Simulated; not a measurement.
# The substitutional impurity Zr_Si in SiC (F-43m) at charge −1, part 2 of 2

Wanted: the geometry of Zr_Si at charge −1 in SiC (F-43m), and the states that it brings. We take a cell of 54 host atoms with 1 Si taken out and 1 Zr put in.

Plane-wave PAW DFT, r2SCAN; relaxation and single points of a defect supercell at fixed charge in a uniform background.

So far: Starting point; Relaxation, r2SCAN.

## (3) Single point on the relaxed structure

Level of this step: plane-wave PAW DFT, r2SCAN; single point of a charged defect supercell on the structure relaxed with r2SCAN; PAW set soft_1.

This run also reports how far each state near the gap is spread, and the spin density at the nuclei.

qm1_M1.point/input.yaml reads:

```yaml
crystal:
  checkpoint: "../qm1_M1.relax.run"
  host: checkpoint
total_charge: -1
basis:
  ecutwfc: 500
  xc_grid: 2
hamiltonian:
  xc: r2scan
  pseudopotentials: { kind: paw, paw: { folder: soft_1 } }
kpoints:
  mp_grid: { grid: [2, 2, 2], shift: [0.5, 0.5, 0.5] }
magnetization:
  spin_polarized: true
  initial_magnetization: 1
  spin_locking: { lock_magnetization: hard }
scf:
  occupations: { method: fixed }
  max_iter: 100
output:
  forces: true
  eigenvalues: true
  charged_corrections:
    epsilon: 7.06
    static_epsilon: 10.43
    defect_position: [0.333333, 0.666667, 0.666667]
  eigenstates: { localisation: true }
  populations: true
  efg: {}
  band_densities: [{ bands: [v1, v1] }, { bands: [c1, c1] }]
  write_density: true
  write_potential: true
  volumetric_format: npy
checkpoint:
  read: "../qm1_M1.relax.run"
  write: "../qm1_M1.point.run"
  compress: false
  write_wavefunctions: false
  write_every: 100000
```

Run with:

```console
$ dft run input.yaml --threads 4 --pin off --max-ram 7536MiB --backend cpu --events-out ev --progress --plain --runs-dir out
```

Numbers of over 12 decimals in the logs are rounded to 6 here.

What it wrote:

```text
[...]
crystal.checkpoint: the structure is that of <dir>, a `relax` run, at its step 6: its result, under r2scan at a charge of -1 e; 54 atoms read, 0 with a starting moment; crystal.structure_sha256 for this input is
Zr: output.efg is read without spin–orbit coupling, which moves field gradients at and beside such atoms by some per cent and up to a factor of two; PAW files take it under magnetization.noncollinear and magnetization.spin_orbit
[...]
Crystal: 54 atoms, lattice volume = 558.142 Å³
Basis set: ecut = 500 eV, 14163 PW (Γ), exchange–correlation on 144×144×144 points (8 copies of the dense FFT grid, shifted against one another)
Bands: 167, of which v1, the nominal top of the filled ones, is band 113 counted from 1 (112 counted from 0)
Symmetry: 1 space group operations
[...]
k-points: 4 of 8 (time reversal used)
[...]
Stability of the state it starts from, as read at its close in the collinear treatment: not read, because the mixer in use, unlike msr1, does not test its closes by its own steps (another_mixer); its run was given moments
Starting moments: Σ|m| = 1 μB on 54 of 54 sites; this step starts from the density that it was given
[...]
SCF iter   1: F=—  HF=-27607.607032 eV  |F-HF|=—  |Δ(HF+E_count)|=         —  Δρ=7.17e-7 (↑7.17e-7 ↓7.14e-7)  dr2=1.10e-8  dr2_τ=5.02e-11  dr2_m=3.60e-12  M=1.000 μB ∫|m|=1.039 μB  β_m=1.20  ethr=1.55e-11  ⟨swp⟩=3.1  Hψ=3149  notcnv=0
[...]
SCF iter   2: F=-27607.607032 eV  HF=-27607.607032 eV  |F-HF|=3.51e-9  |Δ(HF+E_count)|=   2.70e-9  Δρ=5.64e-7 (↑5.64e-7 ↓5.63e-7)  dr2=6.78e-9  dr2_τ=3.08e-11  dr2_m=1.53e-13  M=1.000 μB ∫|m|=1.039 μB  ethr=4.90e-12  ⟨swp⟩=6.6  Hψ=5610  notcnv=0
SCF 1 converged in 2 iterations: F = -27607.607032 eV  dr2 = 6.78e-9
[...]
this state was not tested for a lower state beside it, because the mixer in use, unlike msr1, does not test its closes by its own steps (another_mixer; see scf.mixing.algorithm and scf.lower_state_search)
SCF converged after 2 iterations
Magnetization: 1.0000 μB (113.0000 up, 112.0000 down)
Absolute magnetization: 1.0430 μB (∫|ρ↑−ρ↓|, with the PAW one-centre terms)
[...]
Per-site moments (μB) at R_I (Å): [(0.00374354, 0.778208), (0.000888409, 0.777814), (0.00377719, 0.777814), [... 51 left out ...]
Free energy (F): -27607.607032 eV
[...]
Internal energy: -27607.607032 eV  (E = F + TS)
E sigma→0 (E₀):  -27607.607032 eV
Fermi energy:    12.123484 (↑ 12.374359, ↓ 9.593162) eV
[...]
--- Forces (eV/Å), atoms counted from 1 ---
  atom   1  Si    -0.00707281    -0.00143705    -0.00060856
  atom   2  C      0.00082291    -0.00199455     0.00012109
  [... 2 atoms left out ...]
  atom   5  Si    -0.00266677     0.00780853    -0.00420659
  [... 12 atoms left out ...]
  atom  18  C      0.00796317     0.00549023     0.00256206
  [... 2 atoms left out ...]
  atom  21  Si     0.00784403    -0.00067802    -0.00256283
  [... 1 atom left out ...]
  atom  23  Si    -0.00730889    -0.00325753    -0.00640816
  [... 6 atoms left out ...]
  atom  30  C      0.01751608    -0.00246900    -0.00043773
  [... 2 atoms left out ...]
  atom  33  Si    -0.00824435    -0.00724056    -0.00058764
  atom  34  C      0.01300841     0.00890291     0.00207993
  atom  35  Zr     0.00000774     0.00600293     0.00683650
  atom  36  C      0.00721674     0.00504248    -0.00967341
  [... 14 atoms left out ...]
  atom  51  Si    -0.00305978     0.00110928     0.00083623
  [... 3 atoms left out ...]
  max |Σ_I F_I| component: 4.68e-3 eV/Å
--- PAW observables at the nuclei: V_zz in 10²¹ V/m², potentials from the cell's mean, atoms counted from 1 ---
  [... 8 lines on atoms farther from the defect left out ...]
  atom   5  Si V_zz =    -0.821492   η = 0.9984   by run symmetry: allowed
            electrostatic potential = -1361.989097 V   contact ρ = 12850.495435 e/Å³   contact ρ_s (e/Å³): all electrons +0.023254, valence +0.021636
  [... 24 lines on atoms farther from the defect left out ...]
  atom  18  C  V_zz =    -2.016637   η = 0.0125   by run symmetry: allowed
[...]
atom  21  Si V_zz =    +0.829418   η = 0.9762   by run symmetry: allowed
[...]
atom  23  Si V_zz =    +0.849240   η = 0.8784   by run symmetry: allowed
[...]
atom  30  C  V_zz =    -2.015220   η = 0.0120   by run symmetry: allowed
[...]
atom  33  Si V_zz =    -0.789499   η = 0.9350   by run symmetry: allowed
[...]
atom  34  C  V_zz =    -2.013361   η = 0.0116   by run symmetry: allowed
[...]
atom  35  Zr V_zz =    -1.446798   η = 0.0516   by run symmetry: allowed
[...]
atom  36  C  V_zz =    -2.096929   η = 0.0028   by run symmetry: allowed
[...]
atom  51  Si V_zz =    +0.825801   η = 0.9805   by run symmetry: allowed
[...]
--- Charged-cell corrections in eV (Makov–Payne, q = -1.000 e, ε = 7.060 of the electrons, 10.430 with the ions) ---
[...]
E_corr1          = +0.357746  (monopole, q²α_M/2εL)
  F Makov-Payne    = n/a  (the rows are of the electrons' constant alone; dft place-levels tells what screens the charge)
[...]
--- Band table (eV; the first three rows and the last of 8) ---
[...]
[... further k-points left out ...]
--- Löwdin populations: 54 sites ---
  site symbol       q [e]    m [muB]
     0     Si      2.9691     0.0206
     1      C      4.9802     0.0043
  [... 2 atoms left out ...]
     4     Si      2.9668     0.0225
  [... 12 atoms left out ...]
    17      C      4.9930     0.0111
  [... 2 atoms left out ...]
    20     Si      2.9667     0.0225
  [... 1 atom left out ...]
    22     Si      2.9666     0.0244
  [... 6 atoms left out ...]
    29      C      4.9931     0.0111
  [... 2 atoms left out ...]
    32     Si      2.9659     0.0255
    33      C      4.9932     0.0112
    34     Zr     10.9701     0.0610
    35      C      4.9979     0.0198
  [... 14 atoms left out ...]
    50     Si      2.9666     0.0225
  [... 3 atoms left out ...]
  spilling = 0.010320 (of n_electrons = 225.000000)
--- Band densities, each state counted as filled ---
  window                                       electrons  max residual (eV)  cut levels
  bands: [v1, v1]                    1.000000 + 1.000000             1.9e-5           0
  bands: [c1, c1]                    1.000000 + 1.000000             1.5e-5           2
```

Wall time 58 s (4 threads of Arm Neoverse V1, shared host); peak memory 2.8 GiB.

States next to the filling edge at the first k-point, on the run's own zero (eigenstates.tsv). The participation number counts the atoms that a state is spread over, of 54; bands count from 0.

| spin | band | energy (eV) | occupation | participation | largest share on | share |
| --- | --- | --- | --- | --- | --- | --- |
| down | 106 | 8.904 | 1.00 | 33.5 | C12 | 0.07 |
| down | 107 | 9.278 | 1.00 | 19.2 | C34 | 0.16 |
| down | 108 | 9.280 | 1.00 | 19.3 | C18 | 0.13 |
| down | 109 | 9.316 | 1.00 | 8.9 | C36 | 0.28 |
| down | 110 | 9.546 | 1.00 | 37.9 | C32 | 0.05 |
| down | 111 | 9.547 | 1.00 | 37.8 | C54 | 0.05 |
| down | 112 | 12.515 | 0.00 | 47.6 | Zr35 | 0.04 |
| down | 113 | 12.578 | 0.00 | 45.5 | Zr35 | 0.06 |
| down | 114 | 12.579 | 0.00 | 45.5 | Zr35 | 0.06 |
| down | 115 | 13.020 | 0.00 | 17.3 | Zr35 | 0.21 |
| down | 116 | 13.021 | 0.00 | 17.3 | Zr35 | 0.21 |
| up | 107 | 9.258 | 1.00 | 19.1 | C34 | 0.16 |
| up | 108 | 9.260 | 1.00 | 19.3 | C18 | 0.13 |
| up | 109 | 9.273 | 1.00 | 9.4 | C36 | 0.27 |
| up | 110 | 9.533 | 1.00 | 38.5 | C32 | 0.05 |
| up | 111 | 9.533 | 1.00 | 38.4 | C54 | 0.04 |
| up | 112 | 12.374 | 1.00 | 46.8 | Zr35 | 0.05 |
| up | 113 | 12.491 | 0.00 | 45.9 | Zr35 | 0.06 |
| up | 114 | 12.492 | 0.00 | 46.0 | Zr35 | 0.06 |
| up | 115 | 12.963 | 0.00 | 19.5 | Zr35 | 0.19 |
| up | 116 | 12.964 | 0.00 | 19.5 | Zr35 | 0.19 |
| up | 117 | 13.061 | 0.00 | 43.6 | Zr35 | 0.07 |

Valence electrons by atom (Löwdin), nearest atoms first, with the excess over far atoms of the same element, which can also hold differences between inequivalent host sites (the log counts sites from 0):

| atom | distance from the centre (Å) | electrons | excess |
| --- | --- | --- | --- |
| Zr35 | 0.01 | 10.970 | - |
| C34 | 2.08 | 4.993 | 0.010 |
| C18 | 2.10 | 4.993 | 0.010 |
| C30 | 2.10 | 4.993 | 0.010 |
| C36 | 2.10 | 4.998 | 0.015 |
| Si21 | 3.10 | 2.967 | 0.000 |
| Si51 | 3.10 | 2.967 | 0.000 |
| Si33 | 3.10 | 2.966 | -0.001 |

The atoms' spheres hold 0.19 of the 1 μB, none over 0.02 μB.

Contact couplings A = (2/3) μ0 ge μB gN μN ρs / (2S h), for each element's most abundant magnetic isotope:

| atom | isotope | distance from the centre (Å) | contact spin density (e/Å³) | A (MHz) |
| --- | --- | --- | --- | --- |
| C10 | 13C | 5.65 | 0.229 | 38.1 |
| C32 | 13C | 4.74 | 0.164 | 27.3 |
| C24 | 13C | 4.74 | 0.163 | 27.1 |
| C54 | 13C | 4.75 | 0.162 | 27.0 |
| C20 | 13C | 4.74 | 0.160 | 26.6 |
| C50 | 13C | 4.74 | 0.159 | 26.6 |
| C42 | 13C | 4.75 | 0.159 | 26.5 |
| C38 | 13C | 5.65 | 0.149 | 24.7 |
| C12 | 13C | 3.62 | 0.132 | 22.1 |
| C16 | 13C | 3.61 | 0.131 | 21.9 |

Spin density in the ac plane at fractional y = 0.667, through the centre, with atoms of Si and Zr within 0.45 Å of it.

Values in units of 1e-3 e/Å³, 13 rows by 16 columns, each cell a mean:
```
 0.9  5.0  6.2  6.5  7.8  3.5  0.9  2.0  2.6  3.7  2.7  1.0  2.4  2.2  2.3  2.4
 1.2  1.7  5.2  6.5  7.1  5.0  0.6  1.7  2.8  2.8  2.7  1.2  1.7  2.3  2.5  3.0
 1.4 -0.6  0.9  3.1  4.2  3.1  1.0  0.0  1.4  2.2  1.8  1.4  1.6  1.6  1.9  3.1
 0.6  1.0  2.0  2.5  7.2  8.2  5.8  1.4  1.2  1.0  0.8  0.7  1.4  1.0  0.4  1.2
 1.0  6.0  7.8  6.3  4.8  6.6  5.9  3.4  5.6  7.1  3.3  1.0  2.6  2.3  2.5  2.4
 1.5  2.4  7.5  9.2  7.7  5.1  4.5  3.6  6.3  7.5  5.5  1.0  2.8  3.6  3.2  3.7
 1.4 -0.2  1.3  6.2  9.2  5.9  1.3  1.0  4.4  6.8  4.5  0.3  0.3  2.3  2.6  2.3
 0.4  0.3  0.0  0.9  4.8  4.3  0.3 -0.5  0.7  3.6  3.7  0.3 -0.2  0.5  0.8  1.2
 0.4  0.8  1.6  2.4  2.0  0.7  1.1  2.3  2.2  1.6  0.8  0.8  2.3  2.4  2.3  1.4
 1.1  1.1  2.4  3.1  3.7  1.6  0.8  2.6  2.9  2.8  1.8  0.6  2.4  3.3  3.6  3.6
 1.7  0.5  2.2  3.3  3.1  1.6  0.7  1.5  2.2  2.4  1.7  0.6  0.8  1.8  3.0  3.4
 1.6 -0.3  0.1  2.0  3.2  1.8  1.4  1.6  1.5  2.2  2.0  1.2  1.2  0.8  1.5  3.0
 0.5  1.1  1.1  1.6  1.6  0.7  0.7  1.4  1.5  1.5  0.8  0.8  1.4  0.9  0.6  0.8
```
Columns run along a (9.2 Å), rows up along c (9.2 Å). Atoms in or near the plane, at fractional coordinates: Si at (0.00, 0.00), Si at (0.00, 0.33), Si at (0.00, 0.67), Si at (0.33, 0.00), Si at (0.33, 0.33), Zr at (0.33, 0.67), Si at (0.67, 0.00), Si at (0.67, 0.33), Si at (0.67, 0.67).

Valence density in the ac plane at fractional y = 0.667, through the centre, with atoms of Si and Zr within 0.45 Å of it. It is the smooth field of the valence electrons, not physical close to the nuclei.

Values in e/Å³, 13 rows by 16 columns, each cell a mean:
```
0.3 0.3 0.2 0.2 0.3 0.3 0.3 0.3 0.2 0.2 0.3 0.3 0.3 0.2 0.2 0.3
0.6 0.6 0.3 0.1 0.1 0.4 0.6 0.5 0.2 0.1 0.3 0.6 0.5 0.2 0.1 0.3
0.6 0.9 0.6 0.4 0.7 0.5 0.7 0.8 0.6 0.3 0.3 0.7 0.9 0.6 0.3 0.3
0.4 0.7 0.6 0.8 3.0 3.2 1.4 0.6 0.6 0.5 0.3 0.5 0.8 0.7 0.6 0.3
0.2 0.3 0.3 0.3 2.2 3.9 3.2 0.7 0.2 0.3 0.2 0.2 0.4 0.3 0.3 0.2
0.5 0.5 0.2 0.1 0.3 1.1 1.4 0.5 0.1 0.1 0.3 0.6 0.4 0.2 0.1 0.2
0.5 0.9 0.6 0.3 0.2 0.3 0.6 0.6 0.3 0.2 0.3 0.7 0.8 0.5 0.2 0.2
0.5 0.8 0.9 0.6 0.3 0.4 0.7 0.9 0.7 0.4 0.3 0.6 0.9 0.8 0.5 0.3
0.2 0.4 0.4 0.4 0.3 0.2 0.4 0.5 0.5 0.4 0.2 0.3 0.4 0.4 0.4 0.2
0.4 0.4 0.2 0.1 0.2 0.4 0.4 0.3 0.2 0.2 0.3 0.4 0.3 0.2 0.1 0.3
0.5 0.8 0.4 0.2 0.2 0.4 0.8 0.6 0.2 0.1 0.3 0.7 0.7 0.3 0.1 0.2
0.6 0.9 0.9 0.5 0.3 0.4 0.8 0.9 0.6 0.4 0.3 0.7 1.0 0.8 0.5 0.3
0.3 0.6 0.6 0.6 0.3 0.2 0.5 0.6 0.6 0.4 0.2 0.4 0.6 0.6 0.5 0.2
```
Columns run along a (9.2 Å), rows up along c (9.2 Å). Atoms in or near the plane, at fractional coordinates: Si at (0.00, 0.00), Si at (0.00, 0.33), Si at (0.00, 0.67), Si at (0.33, 0.00), Si at (0.33, 0.33), Zr at (0.33, 0.67), Si at (0.67, 0.00), Si at (0.67, 0.33), Si at (0.67, 0.67).

Electrostatic potential energy in the ac plane at fractional y = 0.667, through the centre, with atoms of Si and Zr within 0.45 Å of it. With pseudopotentials it is smooth inside the atoms' cores, unlike the true potential.

Ten even steps from '_' (-27 eV) to '@' (11 eV), each cell a mean:
```
--..::%%@@@@%%--..--__==%%@@@@**..--::__**@@@@%%==..
....--##@@@@@@##==....++%%@@@@@@**::....**@@@@@@%%++
######%%@@@@@@@@%%######@@@@@@@@@@%%####%%@@@@@@@@@@
@@%%%%@@@@@@@@@@@@@@%%%%@@@@@@@@@@@@%%%%%%@@@@@@@@@@
%%##**%%@@%%##**##%%%%####%%@@%%%%@@%%**++%%@@%%%%%%
**####%%%%##::__..==##%%##%%##==--==####++**%%**----
..==%%@@@@**..______--##%%%%##......::**##%%%%++__..
**..++@@@@##::________==%%@@%%--::**--::##@@@@**..==
==..::%%@@@@++..______..##@@@@**..--::__**@@@@%%==..
....--##@@@@%%++..____::##@@@@@@**--..::**@@@@@@%%==
##**##%%@@@@@@@@##++==++%%@@@@@@@@%%##**%%@@@@@@@@@@
@@%%%%%%@@@@@@@@@@@@%%%%@@@@@@@@@@@@%%%%%%@@@@@@@@@@
@@%%****%%@@%%%%%%@@%%%%%%@@@@%%%%@@%%**++%%@@%%%%%%
**##**++##%%**--==##%%####%%%%++--++####++**%%**----
..==####%%%%--__..::**####%%##..__..--**%%%%%%++__..
**..++%%@@%%==..++==..##%%@@%%::::**::::%%@@@@**..==
==..::##@@@@##::::==__==%%@@@@**..----__**@@@@%%==..
....--##@@@@@@##--....==%%@@@@@@**::....**@@@@@@%%++
##**##%%@@@@@@@@%%##**##@@@@@@@@@@%%****%%@@@@@@@@@@
@@%%%%%%@@@@@@@@@@@@%%%%@@@@@@@@@@@@%%%%%%@@@@@@@@@@
@@%%****%%@@%%%%%%@@##++##@@@@%%%%@@%%**++%%@@%%%%%%
**##**++##%%++::--**##++**%%##==--++####++**%%**----
..==##%%%%%%--__....++%%%%%%##..__..::##%%%%%%==__..
**..++%%@@@@==..**++..**@@@@%%::::##::::%%@@@@**..++
```
Columns run along a (9.2 Å; values clipped at the 3rd and 97th percentile), rows up along c (9.2 Å). Atoms in or near the plane, at fractional coordinates: Si at (0.00, 0.00), Si at (0.00, 0.33), Si at (0.00, 0.67), Si at (0.33, 0.00), Si at (0.33, 0.33), Zr at (0.33, 0.67), Si at (0.67, 0.00), Si at (0.67, 0.33), Si at (0.67, 0.67).

From the caveats of place-levels on the r2SCAN run of this state at a 2×2×2 shifted mesh, each cut to its opening words:

- charge −1 (1 μB): it parts from the run at its places by a charge that spreads by about 2.6 Å along one vector (1.3 Å or more is wide), by its potential at epsilon 7.06, taken [...]
- charge −1 (1 μB): a band-filling correction moves a carrier to the host's band edge, which changes its energy by -0.634 eV
- charge −1 (1 μB): its alignment with the host at atomic sites is doubtful: the mean over the far sites moves by +0.1346 eV from their farther parts to their nearer, more than [...]
- charge −1 (1 μB): flagged: stability check not made

## (4) Results

```yaml
charge: −1
total_moment: 1.00 μB, locked in the input
energy_gained_in_the_first_finished_relaxation_of_this_state_as_set_up: 4.10 eV, from the randomly displaced start
largest_displacement_from_the_ideal_sites: 0.21 Å
neighbours_of_zr35: C 2.09, C 2.09, C 2.10, C 2.10, Si 3.10, Si 3.10, Si 3.10, Si 3.10, Si 3.11, Si 3.11, Si 3.11, Si 3.11, Si 3.11, Si 3.11 Å
move_of_zr35_off_its_site: 0.01 Å
states_at_the_filling_edge: highest filled above lowest empty
```

**Reading.** At charge −1 the cell relaxes by 4.10 eV from its start (a figure that depends in part on that start) in its first finished relaxation; after the last one (r2SCAN) atoms stand up to 0.21 Å from the ideal sites. place-levels (r2SCAN) holds charge −1 at 1 μB, and puts (0/−1) at 1.77 eV (with band filling) above the valence top, with a gap of 1.71 eV. The energy fell by 4.104 eV from the randomly displaced start; against the sites as typed, C36 ends farthest off, by 0.21 Å, once the mean shift is taken out. Against a neutral run at the same places, place-levels reads the difference in charge as wide (2.61 Å where it is widest against the cell, wide from 1.31 Å); the carrier so read can be that of either run. Under r2SCAN at a 2×2×2 shifted mesh, the highest filled level lies above the lowest empty one, over k-points or spin channels, which fixed occupations don't describe. Under r2SCAN at a 2×2×2 shifted mesh, the place-levels run that reads this state adds a band-filling term of -0.63 eV, which it does where it finds carriers beyond a band edge of the host. Under r2SCAN the spin or a carrier reads as spread out; as far as it is, those hyperfine couplings shrink as the cell grows and aren't those of a centre alone. Keep in mind: r2SCAN makes the gap too small and tends to spread out bound carriers.

[Logs are printed without paths, hosts, clocks, repeated set-up lines and the standing remarks that a program may print on its own settings, such as how far it seeks lower states.]

[Hosts, paths, dates, database ids (printed as entryN), source tags and the programs' standing remarks are cut or masked in the printed files.]

[A defect's name tells the site on which it was built; relaxed atoms can leave that site.]

[For some hosts the program warned that the k-mesh of the response run may be too coarse for force constants and the static dielectric constant; such warnings are not shown here.]
